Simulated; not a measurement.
# GaP (F-43m): Sn_Ga, q = +1, part 2 of 2

One charge state (+1) of a substitutional impurity in GaP (F-43m), run in a cell of 54 host atoms with 1 Ga taken out and 1 Sn put in.

Plane-wave PAW DFT, r2SCAN and HSE06; relaxation and single points of a defect supercell at fixed charge in a uniform background.

So far: The structure; Geometry, r2SCAN.

## (3) Levels and charges at this geometry

Level of this step: plane-wave PAW DFT, r2SCAN; single point of a supercell at fixed charge in a uniform background; PAW set soft_1.

This run also reports how far each state near the gap is spread.

File qp1.semi/input.yaml:

```yaml
crystal:
  checkpoint: "../qp1.relax.run"
  host: checkpoint
total_charge: 1
basis:
  ecutwfc: 500
  xc_grid: 2
hamiltonian:
  xc: r2scan
  pseudopotentials: { kind: paw, paw: { folder: soft_1 } }
kpoints:
  mp_grid: { grid: [2, 2, 2], shift: [0.5, 0.5, 0.5] }
scf:
  occupations: { method: fixed }
  max_iter: 100
output:
  forces: true
  charged_corrections:
    epsilon: 10.68
    static_epsilon: 12.72
    defect_position: [0.666667, 0.333333, 0.666667]
  eigenvalues: true
  eigenstates: { localisation: true }
checkpoint:
  read: "../qp1.relax.run"
  write: "../qp1.semi.run"
  compress: false
  write_wavefunctions: false
  write_every: 100000
```

Launch:

```sh
$ dft run input.yaml --threads 32 --pin off --max-ram 84787MiB --backend cuda --events-out ev --progress --plain --runs-dir out --max-vram 78GiB
```

Numbers of over 12 decimals in the logs are rounded to 6 here.

What it wrote:

```text
[...]
crystal.checkpoint: the structure is that of <dir>, a `relax` run, at its step 4: its result, under r2scan at a charge of 1 e; 54 atoms read, 0 with a starting moment; crystal.structure_sha256 for this input is
[...]
device memory: the entry about to start is reckoned to put 14.6 GiB on a device that reports 158.0 GiB free (of which the cap on the GPU budget leaves the run 78.0 GiB)
GPU FFT provider: cuFFT
GPU libraries: cuBLAS 13.8.1, cuFFT 12.4.0, cuSOLVER 12.3.2
GPU matrix products: emulated (plane waves: as basis.precision tells), large ones in fixed point in workspaces of 1.00 GiB
Crystal: 54 atoms, lattice volume = 1093.658 Å³
Basis set: ecut = 500 eV, 27725 PW (Γ), exchange–correlation on 180×180×180 points (8 copies of the dense FFT grid, shifted against one another)
Bands: 297, of which v1, the nominal top of the filled ones, is band 243 counted from 1 (242 counted from 0)
Symmetry: 1 space group operations
[...]
k-points: 4 of 8 (time reversal used)
[...]
GPU buffer pool allocated for 729000 grid points (all kernels)
GPU transforms: local potential and band sums: pruned to the plane-wave sphere, on 90×90×90
[...]
SCF iter   1: F=—  HF=-125118.323959 eV  |Δ(HF+E_count)|=         —  Δρ=6.36e-7  dr2=4.70e-9  dr2_τ=4.60e-11  Hψ=2930
[...]
SCF iter   2: F=-125118.323959 eV  HF=-125118.323959 eV  |Δ(HF+E_count)|=   2.12e-9  Δρ=3.83e-7  dr2=2.00e-9  dr2_τ=1.89e-11  Hψ=2176
SCF 1 converged in 2 iterations: F = -125118.323959 eV  dr2 = 2.00e-9
[...]
SCF converged after 2 iterations
Free energy (F): -125118.323959 eV
[...]
Internal energy: -125118.323959 eV  (E = F + TS)
E sigma→0 (E₀):  -125118.323959 eV
Fermi energy:    6.877307 eV
[...]
--- Forces (eV/Å), atoms counted from 1 ---
  atom   1  Ga    -0.00062371    -0.00078954    -0.00145554
  atom   2  P      0.00034840    -0.00462641     0.00196547
  [... 2 atoms left out ...]
  atom   5  Ga    -0.00027250     0.00030706     0.00266309
  [... 1 atom left out ...]
  [... 48 more lines of this table ...]
  max |Σ_I F_I| component: 5.76e-4 eV/Å
--- Charged-cell corrections in eV (Makov–Payne, q = +1.000 e, ε = 10.680 of the electrons, 12.720 with the ions) ---
[...]
E_corr1          = +0.188986  (monopole, q²α_M/2εL)
  F Makov-Payne    = n/a  (the rows are of the electrons' constant alone; dft place-levels tells what screens the charge)
[...]
--- Band table (eV) ---
[...]
```

Run time: 3 s. Hardware: 1 × NVIDIA GB200 with 32 threads of Arm Neoverse V2, shared host; peak memory 2.1 GiB; 27 s of CPU time.

From eigenstates.tsv, first k-point; energies on the run's zero. The participation number counts the atoms that a state is spread over, of 54; bands count from 0.

```tsv
spin	band	energy (eV)	occupation	participation	largest share on	share
both	237	6.050	2.00	39.4	P38	0.04
both	238	6.116	2.00	45.5	P14	0.03
both	239	6.298	2.00	45.3	P12	0.03
both	240	6.298	2.00	45.3	P54	0.03
both	241	6.877	2.00	42.4	P8	0.03
both	242	6.877	2.00	42.4	P50	0.03
both	243	8.916	0.00	20.5	Sn47	0.13
both	244	9.129	0.00	50.8	Ga13	0.03
both	245	9.129	0.00	51.0	Sn47	0.04
both	246	9.129	0.00	50.6	Sn47	0.04
both	247	9.306	0.00	36.9	Sn47	0.08
```

Under r2SCAN at the first k-point of a 2×2×2 shifted mesh, the highest filled state is spread over 42 of 54 atoms, and the lowest empty one, 2.04 eV above it, is spread over 21 of 54 atoms.

## (4) Levels and charges at this geometry, HSE06

Exact exchange opens the gap and lessens the self-interaction that spreads bound carriers; this run is a single point, since a relaxation would cost many times more. This run also reports how far each state near the gap is spread.

qp1.hybm/input.yaml, as its differences from qp1.semi/input.yaml of step 3:

```diff
@@ -5,6 +5,6 @@
 basis:
-  ecutwfc: 500
+  ecutwfc: 420
   xc_grid: 2
 hamiltonian:
-  xc: r2scan
+  xc: hse06
   pseudopotentials: { kind: paw, paw: { folder: soft_1 } }
@@ -24,4 +24,3 @@
 checkpoint:
-  read: "../qp1.relax.run"
-  write: "../qp1.semi.run"
+  write: "../qp1.hybm.run"
   compress: false
```

What it wrote:

```text
[...]
davidson cushion auto → on  (no smearing: the cushion is to keep the highest requested band from converging to the state above it; pin scf.eigensolver.cushion to override)
[...]
Crystal: 54 atoms, lattice volume = 1093.658 Å³
Basis set: ecut = 420 eV, 21331 PW (Γ), exchange–correlation on 160×160×160 points (8 copies of the dense FFT grid, shifted against one another)
Bands: 297, of which v1, the nominal top of the filled ones, is band 243 counted from 1 (242 counted from 0)
Symmetry: 1 space group operations
[...]
k-points: 4 of 8 (time reversal used)
[...]
SCF iter   1: F=—  HF=-124819.472150 eV  |Δ(HF+E_count)|=         —  Δρ=4.80e-2  dr2=2.04e1  Hψ=3716
[...]
SCF iter   2: F=—  HF=-124816.709745 eV  |Δ(HF+E_count)|=    2.76e0  Δρ=2.33e-2  dr2=5.49e0  Hψ=3624
[...]
hybrid outer 2: dexx = +3.199e-5 eV, tail = 6.75e-7 eV, Δε = 6.82e-3 eV (about 2.03e-4 eV left of the loop's levels), ΔF = 5.47e-3 eV/Å (tail 8.99e-4)
hybrid SCF converged: 2 outer / 15 inner (+8 warm-up), last move |dexx| = 3.20e-5 eV, tail = 6.75e-7 eV
Stability not checked: this state was not tested for a lower state beside it, because the functional holds exact exchange (a hybrid, or Hartree-Fock), whose exchange loop this test does not read (fock_operator; see scf.lower_state_search)
Free energy (F): -124848.233613 eV
[...]
Internal energy: -124848.233613 eV  (E = F + TS)
E sigma→0 (E₀):  -124848.233613 eV
Fermi energy:    6.624687 eV
[...]
--- Forces (eV/Å), atoms counted from 1 ---
  atom   1  Ga     0.00003624     0.00100001    -0.00078611
  atom   2  P     -0.00024328     0.00117064     0.00136881
  [... 2 atoms left out ...]
  atom   5  Ga    -0.00075708     0.00193954    -0.00517931
  [... 1 atom left out ...]
  [... 48 more lines of this table ...]
  max |Σ_I F_I| component: 1.87e-4 eV/Å
[...]
E_corr1          = +0.188986  (monopole, q²α_M/2εL)
[...]
--- Band table (eV) ---
[...]
```

Wall time 24 s (1 × NVIDIA GB200 with 32 threads); peak memory 4.1 GiB.

Reading the cycles: dr2 is the Hartree energy of the density residual (eV), the measure of convergence; HF is the Harris–Foulkes estimate of the energy, which meets the free energy F at convergence.

Under HSE06 at a 2×2×2 shifted mesh the largest force component on this structure is 0.07 eV/Å.

Under HSE06 at the first k-point of a 2×2×2 shifted mesh, the highest filled state is spread over 42 of 54 atoms, and the lowest empty one, 2.49 eV above it, is spread over 21 of 54 atoms.

From the caveats of place-levels on the HSE06 run of this state at a 2×2×2 shifted mesh, each cut to its opening words:

- charge +1: how wide its charge is, is not read beside other atoms or cores, and a band state would take no correction

## (5) Summary of results

| Item | Value |
| --- | --- |
| charge | +1 |
| total moment | none, the run has no spin polarisation |
| energy gained in the first finished relaxation of this state as set up | 1.38 eV, from the randomly displaced start |
| largest displacement from the ideal sites (r2SCAN) | 0.13 Å |
| neighbours of Sn47 (r2SCAN) | P 2.49, P 2.49, P 2.49, P 2.49, Ga 3.89, Ga 3.90, Ga 3.90, Ga 3.90, Ga 3.90, Ga 3.90, Ga 3.90, Ga 3.90, Ga 3.90, Ga 3.90 Å |
| correction by place-levels, image charge and alignment (HSE06) | 0.29 eV |
| move of Sn47 off its site | 0.00 Å |
| highest filled state at the first k-point (r2SCAN, 2×2×2 shifted mesh) | spread over 42 of 54 atoms |
| lowest empty state at the first k-point (r2SCAN, 2×2×2 shifted mesh) | 2.04 eV above it, spread over 21 of 54 atoms |
| highest filled state at the first k-point (HSE06, 2×2×2 shifted mesh) | spread over 42 of 54 atoms |
| lowest empty state at the first k-point (HSE06, 2×2×2 shifted mesh) | 2.49 eV above it, spread over 21 of 54 atoms |

In words: At charge +1 the cell relaxes by 1.38 eV from its start (a figure that depends in part on that start) in its first finished relaxation; after the last one (r2SCAN) atoms stand up to 0.13 Å from the ideal sites; at the first k-point (r2SCAN, 2×2×2 shifted mesh) the highest filled state is spread over 42 of 54 atoms and the lowest empty one lies 2.04 eV above it. place-levels (HSE06) holds charge +1 at 0 μB, and puts (+1/0) at 2.16 eV above the valence top, with a gap of 2.29 eV. The energy fell by 1.377 eV from the randomly displaced start; against the sites as typed, P40 ends farthest off, by 0.13 Å, once the mean shift is taken out. What this leaves open (r2SCAN results): r2SCAN makes the gap too small and tends to spread out bound carriers; spin–orbit coupling, which can matter with heavy atoms, is left out.

[Logs are printed without paths, hosts, clocks, repeated set-up lines and the standing remarks that a program may print on its own settings, such as how far it seeks lower states.]

[Hosts, paths, dates, database ids (printed as entryN), source tags and the programs' standing remarks are cut or masked in the printed files.]

[A defect's name tells the site on which it was built; relaxed atoms can leave that site.]

[For some hosts the program warned that the k-mesh of the response run may be too coarse for force constants and the static dielectric constant; such warnings are not shown here.]
